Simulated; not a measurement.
**The substitutional impurity W_Si in SiO2 (P3_121) at charge +2**

Aim: the structure, spin and electronic states of W_Si in SiO2 (P3_121) with charge +2. The model is a cell of 72 host atoms with 1 Si taken out and 1 W put in.

Calculated with an electronic-structure code; plane-wave PAW DFT, r2SCAN; relaxation and single points of a defect supercell at fixed charge in a uniform background.

## Step 1: The starting structure

The cell holds 72 atoms: 23 Si, 48 O and 1 W. Its edges and angles: a = 9.842 Å, b = 9.842 Å, c = 10.833 Å, α = 90.0°, β = 90.0°, γ = 120.0°. It derives from SiO2 (space group P3_121). Nearest the centre at fractional (0.266, 0.266, 0.500): W10 at 0.00 Å, O9 at 1.61 Å, O14 at 1.61 Å, O16 at 1.62 Å, O4 at 1.62 Å, Si30 at 3.06 Å, Si38 at 3.06 Å, Si12 at 3.06 Å. The cell carries charge +2.

Known beforehand: the electronic dielectric constant, (2.49, 2.49, 2.52), and the static one, (4.64, 4.64, 4.86), computed on the host (DFPT, PBEsol, on the r2SCAN cell), and a cell off the functional's own equilibrium shifts the ionic part.

The cell's shortest repeat is 9.8 Å.

## Step 2: Geometry, r2SCAN

Each atom starts 0.05 Å or so off its site in a random direction: a symmetric start keeps its symmetry, and would miss off-centre moves and Jahn–Teller distortions. Forces are taken at one point at (¼, ¼, ¼). The cell holds 2 electrons fewer than the neutral one, with a uniform background that keeps it neutral on the whole.

The input, qp2.relax/input.yaml:

```yaml
crystal:
  lattice:
    - [9.84220413, 0.0, 0.0]
    - [-4.92110207, 8.52359881, 0.0]
    - [0.0, 0.0, 10.83306953]
  atoms:
    - { symbol: Si, position: [0.26551436, 0.26551436, 0.0] }
    - { symbol: Si, position: [0.0, 0.23448564, 0.33333333] }
    - { symbol: Si, position: [0.23448564, 0.0, 0.16666667] }
    - { symbol: O, position: [0.13451903, 0.2066065, 0.39229212] }
    - { symbol: O, position: [0.2933935, 0.42791253, 0.05895878] }
    - { symbol: O, position: [0.07208747, 0.36548097, 0.22562545] }
    - { symbol: O, position: [0.2066065, 0.13451903, 0.10770788] }
    - { symbol: O, position: [0.36548097, 0.07208747, 0.27437455] }
    - { symbol: O, position: [0.42791253, 0.2933935, 0.44104122] }
    - { symbol: W, position: [0.26551436, 0.26551436, 0.5] }
    - { symbol: Si, position: [0.0, 0.23448564, 0.83333333] }
    - { symbol: Si, position: [0.23448564, 0.0, 0.66666667] }
    - { symbol: O, position: [0.13451903, 0.2066065, 0.89229212] }
    - { symbol: O, position: [0.2933935, 0.42791253, 0.55895878] }
    - { symbol: O, position: [0.07208747, 0.36548097, 0.72562545] }
    - { symbol: O, position: [0.2066065, 0.13451903, 0.60770788] }
    - { symbol: O, position: [0.36548097, 0.07208747, 0.77437455] }
    - { symbol: O, position: [0.42791253, 0.2933935, 0.94104122] }
    - { symbol: Si, position: [0.26551436, 0.76551436, 0.0] }
    - { symbol: Si, position: [0.0, 0.73448564, 0.33333333] }
    - { symbol: Si, position: [0.23448564, 0.5, 0.16666667] }
    - { symbol: O, position: [0.13451903, 0.7066065, 0.39229212] }
    - { symbol: O, position: [0.2933935, 0.92791253, 0.05895878] }
    - { symbol: O, position: [0.07208747, 0.86548097, 0.22562545] }
    - { symbol: O, position: [0.2066065, 0.63451903, 0.10770788] }
    - { symbol: O, position: [0.36548097, 0.57208747, 0.27437455] }
    - { symbol: O, position: [0.42791253, 0.7933935, 0.44104122] }
    - { symbol: Si, position: [0.26551436, 0.76551436, 0.5] }
    - { symbol: Si, position: [0.0, 0.73448564, 0.83333333] }
    - { symbol: Si, position: [0.23448564, 0.5, 0.66666667] }
    - { symbol: O, position: [0.13451903, 0.7066065, 0.89229212] }
    - { symbol: O, position: [0.2933935, 0.92791253, 0.55895878] }
    - { symbol: O, position: [0.07208747, 0.86548097, 0.72562545] }
    - { symbol: O, position: [0.2066065, 0.63451903, 0.60770788] }
    - { symbol: O, position: [0.36548097, 0.57208747, 0.77437455] }
    - { symbol: O, position: [0.42791253, 0.7933935, 0.94104122] }
    - { symbol: Si, position: [0.76551436, 0.26551436, 0.0] }
    - { symbol: Si, position: [0.5, 0.23448564, 0.33333333] }
    - { symbol: Si, position: [0.73448564, 0.0, 0.16666667] }
    - { symbol: O, position: [0.63451903, 0.2066065, 0.39229212] }
    - { symbol: O, position: [0.7933935, 0.42791253, 0.05895878] }
    - { symbol: O, position: [0.57208747, 0.36548097, 0.22562545] }
    - { symbol: O, position: [0.7066065, 0.13451903, 0.10770788] }
    - { symbol: O, position: [0.86548097, 0.07208747, 0.27437455] }
    - { symbol: O, position: [0.92791253, 0.2933935, 0.44104122] }
    - { symbol: Si, position: [0.76551436, 0.26551436, 0.5] }
    - { symbol: Si, position: [0.5, 0.23448564, 0.83333333] }
    - { symbol: Si, position: [0.73448564, 0.0, 0.66666667] }
    - { symbol: O, position: [0.63451903, 0.2066065, 0.89229212] }
    - { symbol: O, position: [0.7933935, 0.42791253, 0.55895878] }
    - { symbol: O, position: [0.57208747, 0.36548097, 0.72562545] }
    - { symbol: O, position: [0.7066065, 0.13451903, 0.60770788] }
    - { symbol: O, position: [0.86548097, 0.07208747, 0.77437455] }
    - { symbol: O, position: [0.92791253, 0.2933935, 0.94104122] }
    - { symbol: Si, position: [0.76551436, 0.76551436, 0.0] }
    - { symbol: Si, position: [0.5, 0.73448564, 0.33333333] }
    - { symbol: Si, position: [0.73448564, 0.5, 0.16666667] }
    - { symbol: O, position: [0.63451903, 0.7066065, 0.39229212] }
    - { symbol: O, position: [0.7933935, 0.92791253, 0.05895878] }
    - { symbol: O, position: [0.57208747, 0.86548097, 0.22562545] }
    - { symbol: O, position: [0.7066065, 0.63451903, 0.10770788] }
    - { symbol: O, position: [0.86548097, 0.57208747, 0.27437455] }
    - { symbol: O, position: [0.92791253, 0.7933935, 0.44104122] }
    - { symbol: Si, position: [0.76551436, 0.76551436, 0.5] }
    - { symbol: Si, position: [0.5, 0.73448564, 0.83333333] }
    - { symbol: Si, position: [0.73448564, 0.5, 0.66666667] }
    - { symbol: O, position: [0.63451903, 0.7066065, 0.89229212] }
    - { symbol: O, position: [0.7933935, 0.92791253, 0.55895878] }
    - { symbol: O, position: [0.57208747, 0.86548097, 0.72562545] }
    - { symbol: O, position: [0.7066065, 0.63451903, 0.60770788] }
    - { symbol: O, position: [0.86548097, 0.57208747, 0.77437455] }
    - { symbol: O, position: [0.92791253, 0.7933935, 0.94104122] }
  host:
    repeats: [2, 2, 2]
    atoms:
      - { symbol: Si, position: [0.53102872, 0.53102872, 0.0] }
      - { symbol: Si, position: [0.0, 0.46897128, 0.66666667] }
      # ... 7 more atoms of the perfect host
total_charge: 2
basis:
  ecutwfc: 500
  xc_grid: 2
hamiltonian:
  xc: r2scan
  pseudopotentials: { kind: paw, paw: { folder: soft_1 } }
kpoints:
  mp_grid: { grid: [1, 1, 1], shift: [0.25, 0.25, 0.25] }
scf:
  occupations: { method: fixed }
  max_iter: 80
output:
  forces: true
  charged_corrections:
    epsilon: [2.49, 2.49, 2.52]
    static_epsilon: [4.64, 4.64, 4.86]
    defect_position: [0.265514, 0.265514, 0.5]
relax:
  f_tol: 0.02
  max_steps: 80
  random_displacement: { amplitude: 0.05, seed: 1859 }
checkpoint:
  write: "../qp2.relax.run"
  compress: false
  write_wavefunctions: true
  write_every: 100000
```

On the command line:

```bash
> dft run input.yaml --threads 4 --pin off --max-ram 15073MiB --backend cpu --events-out ev --progress --plain --runs-dir out
```

Numbers of over 12 decimals in the logs are rounded to 6 here.

Log:

```text
[... repeated set-up lines and file paths are left out, and long positions are rounded to six places ...]
Engine: dft, aarch64-unknown-linux-gnu
Pseudopotentials: kind: paw
Pseudopotential: Si, paw, valence charge 4, recommended cutoff 500 eV (meta_gga), soft_1/Si.paw
Pseudopotential: O, paw, valence charge 6, recommended cutoff 500 eV (meta_gga), soft_1/O.paw
Pseudopotential: W, paw, valence charge 14, recommended cutoff 500 eV (meta_gga), soft_1/W.paw
Functional definition: r2SCAN
  parameter k0 = 0.174
  parameter k1 = 0.065
  parameter a1 = 4.9479
  exchange = r2scan_x(k0 = k0, k1 = k1, a1 = a1)
  correlation = r2scan_c
Crystal: 72 atoms, lattice volume = 908.797 Å³
Basis set: ecut = 500 eV, 23025 PW (Γ), exchange–correlation on 144×144×160 points (8 copies of the dense FFT grid, shifted against one another)
Bands: 268, of which v1, the nominal top of the filled ones, is band 196 counted from 1 (195 counted from 0)
Symmetry: 1 space group operations
k-points: 1
Non-local potential: Si, projectors of the file, l = 0: 2, l = 1: 2, l = 2: 1
Non-local potential: O, projectors of the file, l = 0: 2, l = 1: 2, l = 2: 1
Non-local potential: W, projectors of the file, l = 0: 3, l = 1: 2, l = 2: 2, l = 3: 1
PAW form: soft (Blöchl's): semilocal exchange-correlation on the pseudo side does not see the compensation charge
PAW frozen core: Si, regenerated for the run's functional (the file was generated under x = pbe(κ = 0.804, μ = 0.219515), c = pbe(β = 0.066725))
PAW frozen core: O, regenerated for the run's functional (the file was generated under x = pbe(κ = 0.804, μ = 0.219515), c = pbe(β = 0.066725))
PAW frozen core: W, regenerated for the run's functional (the file was generated under x = pbe(κ = 0.804, μ = 0.219515), c = pbe(β = 0.066725))
PAW one-centre angular grid: Si, 302 points (default); XC on 160 Gauss nodes
PAW one-centre angular grid: O, 302 points (default); XC on 160 Gauss nodes
PAW one-centre angular grid: W, 590 points (default); XC on 160 Gauss nodes
Initial density: superposition of atomic densities (chi_scale 0.1, normalization cell, long waves kept (reshape's long-wave potential 0.11 eV rms))
Initial wavefunctions: pseudopotential atomic-orbital guess
Functional: x = r2scan, c = r2scan; τ floored in thin density (d = 2e-4 eV/Å³)
SCF iter   1: F=—  HF=-52518.604022 eV  |F-HF|=—  |Δ(HF+E_count)|=         —  Δρ=1.41e-1  dr2=1.66e2  dr2_τ=1.79e1  ethr=3.10e-3  ⟨swp⟩=7.0  Hψ=882  notcnv=0  defer=70
preconditioner: auto → Resta (q_TF=auto, 2.372 Å⁻¹)  ε∞=2.6  [insulator: Δε(μ)=6.570 eV  Ē_g=19.127 eV  n_scr=212 (ndim 8)  ℏωp=24.1 eV  f_vac=0.004  ε∞_Penn≈2.6]
SCF iter   2: F=—  HF=-52477.204239 eV  |F-HF|=—  |Δ(HF+E_count)|=    4.14e1  Δρ=4.59e-2  dr2=1.04e1  dr2_τ=3.59e0  ethr=3.10e-3  ⟨swp⟩=3.0  Hψ=620  notcnv=0  defer=70
SCF iter   3: F=—  HF=-52480.017990 eV  |F-HF|=—  |Δ(HF+E_count)|=    2.81e0  Δρ=2.32e-2  dr2=2.91e0  dr2_τ=2.21e-1  ethr=2.64e-3  ⟨swp⟩=2.0  Hψ=278  notcnv=0  defer=70
SCF iter   4: F=—  HF=-52480.501579 eV  |F-HF|=—  |Δ(HF+E_count)|=   4.84e-1  Δρ=8.75e-3  dr2=6.63e-1  dr2_τ=1.32e-1  ethr=7.43e-4  ⟨swp⟩=3.0  Hψ=398  notcnv=0  defer=70
SCF iter   5: F=—  HF=-52480.361224 eV  |F-HF|=—  |Δ(HF+E_count)|=   1.40e-1  Δρ=1.57e-3  dr2=1.53e-2  dr2_τ=1.81e-3  ethr=1.69e-4  ⟨swp⟩=3.0  Hψ=475  notcnv=0  defer=70
SCF iter   6: F=—  HF=-52480.372644 eV  |F-HF|=—  |Δ(HF+E_count)|=   1.14e-2  Δρ=6.12e-4  dr2=2.71e-3  dr2_τ=3.81e-4  ethr=3.90e-6  ⟨swp⟩=3.0  Hψ=398  notcnv=0  defer=70
SCF iter   7: F=—  HF=-52480.373695 eV  |F-HF|=—  |Δ(HF+E_count)|=   1.05e-3  Δρ=2.18e-4  dr2=3.63e-4  dr2_τ=5.21e-5  ethr=6.91e-7  ⟨swp⟩=2.0  Hψ=396  notcnv=0  defer=70
SCF iter   8: F=—  HF=-52480.373743 eV  |F-HF|=—  |Δ(HF+E_count)|=   4.78e-5  Δρ=5.48e-5  dr2=2.27e-5  dr2_τ=2.68e-6  ethr=9.25e-8  ⟨swp⟩=2.0  Hψ=372  notcnv=0  defer=70
SCF iter   9: F=-52480.373759 eV  HF=-52480.373762 eV  |F-HF|=3.52e-6  |Δ(HF+E_count)|=   1.92e-5  Δρ=3.26e-5  dr2=7.23e-6  dr2_τ=9.40e-7  ethr=2.55e-9  ⟨swp⟩=5.0  Hψ=921  notcnv=0
SCF 1 converged in 9 iterations: F = -52480.373759 eV  dr2 = 7.23e-6
  greatest PAW one-centre occupation: 1.000 electrons in one spin orbital (limit 2), on the W atom at site 9 (counted from 0), in its partial waves of l = 0
relax step   1: F+E_penalty+E_count = -52480.37375859 eV  Δ(F+E_penalty+E_count) = +0.000e0 eV  max|allowed force component| = 1.138e1 eV/Å  Δτ_max = 0.0000 Å  (9 SCF iters, dr2 threshold 1.00e-5 eV, accepted)
[... the SCF cycles and remarks between the steps are left out from here to the last step ...]
relax step   2: F+E_penalty+E_count = -52485.56287136 eV  Δ(F+E_penalty+E_count) = -5.189e0 eV  max|allowed force component| = 3.690e0 eV/Å  Δτ_max = 0.1776 Å  (7 SCF iters, dr2 threshold 1.00e-4 eV, accepted)
relax step   3: F+E_penalty+E_count = -52487.33107073 eV  Δ(F+E_penalty+E_count) = -1.768e0 eV  max|allowed force component| = 6.836e-1 eV/Å  Δτ_max = 0.1480 Å  (7 SCF iters, dr2 threshold 1.00e-4 eV, accepted)
relax step   4: F+E_penalty+E_count = -52487.31557155 eV  Δ(F+E_penalty+E_count) = +1.550e-2 eV  max|allowed force component| = 7.359e-1 eV/Å  Δτ_max = 0.2000 Å  (8 SCF iters, dr2 threshold 2.92e-5 eV, rejected (line search))
relax step   5: F+E_penalty+E_count = -52487.46217457 eV  Δ(F+E_penalty+E_count) = -1.311e-1 eV  max|allowed force component| = 2.564e-1 eV/Å  Δτ_max = 0.0911 Å  (10 SCF iters, accepted)
relax step   6: F+E_penalty+E_count = -52487.47077365 eV  Δ(F+E_penalty+E_count) = -8.599e-3 eV  max|allowed force component| = 7.142e-2 eV/Å  Δτ_max = 0.0352 Å  (7 SCF iters, dr2 threshold 4.11e-6 eV, accepted)
SCF iter   1: F=—  HF=-52487.468685 eV  |F-HF|=—  |Δ(HF+E_count)|=         —  Δρ=6.87e-4  dr2=3.02e-3  dr2_τ=3.80e-2  ethr=7.75e-6  ⟨swp⟩=5.0  Hψ=530  notcnv=0  defer=70
SCF iter   2: F=—  HF=-52487.471004 eV  |F-HF|=—  |Δ(HF+E_count)|=   2.32e-3  Δρ=4.09e-4  dr2=1.15e-3  dr2_τ=4.76e-5  ethr=7.71e-7  ⟨swp⟩=2.0  Hψ=473  notcnv=0  defer=70
SCF iter   3: F=—  HF=-52487.470799 eV  |F-HF|=—  |Δ(HF+E_count)|=   2.04e-4  Δρ=1.73e-4  dr2=1.84e-4  dr2_τ=3.03e-5  ethr=2.94e-7  ⟨swp⟩=2.0  Hψ=380  notcnv=0  defer=70
SCF iter   4: F=—  HF=-52487.470777 eV  |F-HF|=—  |Δ(HF+E_count)|=   2.18e-5  Δρ=6.99e-5  dr2=2.19e-5  dr2_τ=2.54e-6  ethr=4.68e-8  ⟨swp⟩=2.0  Hψ=389  notcnv=0  defer=68
SCF iter   5: F=—  HF=-52487.471552 eV  |F-HF|=—  |Δ(HF+E_count)|=   7.75e-4  Δρ=3.41e-5  dr2=9.77e-6  dr2_τ=9.81e-7  ethr=5.57e-9  ⟨swp⟩=2.0  Hψ=393  notcnv=0  defer=67
SCF iter   6: F=—  HF=-52487.471551 eV  |F-HF|=—  |Δ(HF+E_count)|=   1.55e-6  Δρ=1.37e-5  dr2=1.37e-6  dr2_τ=1.47e-7  ethr=2.49e-9  ⟨swp⟩=2.0  Hψ=312  notcnv=0  defer=67
SCF iter   7: F=—  HF=-52487.471550 eV  |F-HF|=—  |Δ(HF+E_count)|=   3.64e-7  Δρ=4.92e-6  dr2=1.66e-7  dr2_τ=1.10e-8  ethr=3.50e-10  ⟨swp⟩=2.0  Hψ=325  notcnv=0  defer=67
SCF iter   8: F=-52487.471550 eV  HF=-52487.471550 eV  |F-HF|=2.92e-9  |Δ(HF+E_count)|=   3.24e-8  Δρ=9.98e-7  dr2=8.21e-9  dr2_τ=9.46e-10  ethr=2.55e-11  ⟨swp⟩=4.0  Hψ=808  notcnv=0
SCF 7 converged in 8 iterations: F = -52487.471550 eV  dr2 = 8.21e-9
relax step   7: F+E_penalty+E_count = -52487.47155046 eV  Δ(F+E_penalty+E_count) = -7.768e-4 eV  max|allowed force component| = 8.802e-3 eV/Å  Δτ_max = 0.0106 Å  (8 SCF iters, accepted)
NSCF: frozen V_eff on 1 k-points
the band table was solved once a step of the walk had ended and its energy, with any forces and stress, was formed, with the checks that follow a solve (1456 applications of the Hamiltonian). They found nothing against the state; [...]
iter 1 solved again at ethr=2.10e-12 eV; its pass at ethr=3.10e-3 eV (dr2=8.23e-9 eV) is discarded
SCF iter   1: F=—  HF=-52487.471550 eV  |F-HF|=—  |Δ(HF+E_count)|=         —  Δρ=9.97e-7  dr2=8.21e-9  dr2_τ=9.47e-10  ethr=2.10e-12  ⟨swp⟩=2.0  Hψ=907  notcnv=0
SCF iter   2: F=-52487.471550 eV  HF=-52487.471550 eV  |F-HF|=5.82e-11  |Δ(HF+E_count)|=  5.82e-10  Δρ=4.39e-7  dr2=1.67e-9  dr2_τ=3.89e-10  ethr=2.09e-12  ⟨swp⟩=3.0  Hψ=630  notcnv=0
SCF 8 converged in 2 iterations: F = -52487.471550 eV  dr2 = 1.67e-9
NSCF: frozen V_eff on 1 k-points
the band table was solved once a step of the walk had ended and its energy, with any forces and stress, was formed, with the checks that follow a solve (946 applications of the Hamiltonian). They found nothing against the state; [...]
SCF converged after 2 iterations
Free energy (F): -52487.471550 eV
Harris-Foulkes:  -52487.471550 eV  (|F-HF|=5.82e-11)
Internal energy: -52487.471550 eV  (E = F + TS)
E sigma→0 (E₀):  -52487.471550 eV
Fermi energy:    2.412149 eV
--- Per-component energies (eV) ---
  E_band       = -2233.938661
  E_kinetic    = 9734.172127
  E_local      = -24789.991893  (includes V_loc(G=0)·N_el)
  E_nonlocal   = 2940.118852
  E_hartree    = 9152.360225
  E_xc         = -4895.634384
  E_vxc        = -6390.603644  (∫ρ·V_xc dr)
  E_paw        = -28487.496553  (= ΣΔE_a)
  E_vpaw       = -2430.474500  (= ΣTr[D̂ρ^β])
  E_aug_tail   = 0.013561  (compensation charges beyond the density's cutoff)
  E_vtau       = 398.106344  (kinetic-family band-sum trace: ∫τ·v_τ [+ j·A + Jᵃ·Aᵃ] dr)
  E_ewald      = -16137.134196
  E_core_change = -3.879289  (= ΣΔE_core)
  E_smearing   = -0.000000  (= −TS)
  E_closure    = -0.000000  (closes the sum)
  E_deformation_potential = 24.209299  (in the stress; not in F)
  Σ components = -52487.471550   (vs F -52487.471550, Δ=0.00e0)
--- Forces (eV/Å), atoms counted from 1 ---
  atom   1  Si    -0.00092857    -0.00050985    -0.00139142
  atom   2  Si    -0.00804404    -0.00163878    -0.00468559
  [... 1 atom left out ...]
  atom   4  O      0.00013612     0.00290530     0.00016928
  [... 4 atoms left out ...]
  atom   9  O     -0.00097115    -0.00248558    -0.00035507
  atom  10  W      0.00735017     0.00849865     0.00251943
  [... 1 atom left out ...]
  atom  12  Si     0.00020289    -0.00881802     0.00332811
  [... 1 atom left out ...]
  atom  14  O     -0.00211260    -0.00387884    -0.00191734
  [... 1 atom left out ...]
  atom  16  O      0.00275253     0.00382039     0.00004504
  [... 13 atoms left out ...]
  atom  30  Si     0.00107950    -0.00377027    -0.00648698
  [... 1 atom left out ...]
  atom  32  O     -0.00197430     0.00157073     0.00444448
  [... 5 atoms left out ...]
  atom  38  Si    -0.00356880    -0.00243897     0.00730010
  [... 34 atoms left out ...]
  max |Σ_I F_I| component: 1.22e-3 eV/Å
--- Charged-cell corrections in eV (Makov–Payne, q = +2.000 e, ε = [4.640, 4.640, 4.860]) ---
  F (periodic)     = -52487.471550  (uncorrected; the corrections below are reported, never added to it)
  E_corr1          = +1.791898  (monopole, q²α_M/2ε̄L, of the cell on which ε is isotropic)
  F Makov-Payne    = -52485.679652  (F + E_corr1; no measured alignment; for a localised charge, not one spread in a band: unchecked)
  no potential alignment in this run, which stands beside a crystal: run the host's input off dft write-host-input, and read the two finished runs by dft place-levels (neither reads a slab, a wire or a sheet, whose cell leaves a vacuum)
--- Band table (eV) ---
  k-point 0: bands = ["-75.0660", "-38.8264", "-38.8243", "-38.7839", [... 260 left out ...] "15.0381", "15.0673", "15.1227", "15.1939"]
--- Relaxed structure (7 steps of the walk, 6 accepted, 0 SCFs on fresh bases) ---
  F+E_penalty+E_count = -52487.47155046 eV   max|allowed force component| = 8.802e-3 eV/Å
  atoms:
    - { symbol: Si, position: [0.270332, 0.270681, -8.746751751385948e-5] }
    - { symbol: Si, position: [-0.015992, 0.236529, 0.322518] }
    [... 1 atom left out ...]
    - { symbol: O, position: [0.126792, 0.206070, 0.383836] }
    [... 4 atoms left out ...]
    - { symbol: O, position: [0.448980, 0.301376, 0.432552] }
    - { symbol: W, position: [0.273245, 0.273713, 0.499938] }
    [... 1 atom left out ...]
    - { symbol: Si, position: [0.236293, -0.015425, 0.677387] }
    [... 1 atom left out ...]
    - { symbol: O, position: [0.300821, 0.449470, 0.567215] }
    [... 1 atom left out ...]
    - { symbol: O, position: [0.205817, 0.127376, 0.616125] }
    [... 13 atoms left out ...]
    - { symbol: Si, position: [0.225767, 0.515666, 0.681455] }
    [... 1 atom left out ...]
    - { symbol: O, position: [0.297740, 0.933404, 0.558828] }
    [... 5 atoms left out ...]
    - { symbol: Si, position: [0.515121, 0.226149, 0.318409] }
    [... 34 atoms left out ...]
```

Run time: 2.7 min. Hardware: 4 threads of Arm Neoverse V1, shared host; peak memory 2.2 GiB; 10 min of CPU time.

Relaxation path:

| step | energy less that of the first step (eV) | largest force component (eV/Å) |
| --- | --- | --- |
| 1 | 0.0000 | 11.3817 |
| 2 | -5.1891 | 3.6903 |
| 3 | -6.9573 | 0.6836 |
| 4 | -6.9418 | 0.7359 |
| 5 | -7.0884 | 0.2564 |
| 6 | -7.0970 | 0.0714 |
| 7 | -7.0978 | 0.0088 |

Relaxation step 4 was tried and not accepted.

The atoms that moved most (Å, from the sites as typed, ahead of the random displacement, the mean shift of all atoms taken out):

```
atom      dx      dy      dz  length
Si30  -0.160   0.132   0.161   0.262
Si38   0.193  -0.073  -0.161   0.262
 O14  -0.030   0.182   0.090   0.206
  O9   0.171   0.067  -0.091   0.205
 Si2  -0.164   0.016  -0.116   0.202
Si12   0.097  -0.133   0.117   0.202
 O42   0.107  -0.054  -0.100   0.156
 O35  -0.099   0.067   0.098   0.154
```

The largest force component ends at 0.0088 eV/Å, within the tolerance of 0.02 eV/Å. The energy fell by 7.10 eV, counted from the randomly displaced start.

Neighbours of W10 at the end:

| atom | distance (Å) |
| --- | --- |
| O9 | 1.769 |
| O14 | 1.769 |
| O4 | 1.773 |
| O16 | 1.773 |
| Si38 | 3.297 |
| Si30 | 3.297 |
| Si2 | 3.300 |
| Si12 | 3.300 |

(Continued in part 2 of 2.)

[Logs are printed without paths, hosts, clocks, repeated set-up lines and the standing remarks that a program may print on its own settings, such as how far it seeks lower states.]

[Hosts, paths, dates, database ids (printed as entryN), source tags and the programs' standing remarks are cut or masked in the printed files.]

[A defect's name tells the site on which it was built; relaxed atoms can leave that site.]

[For some hosts the program warned that the k-mesh of the response run may be too coarse for force constants and the static dielectric constant; such warnings are not shown here.]
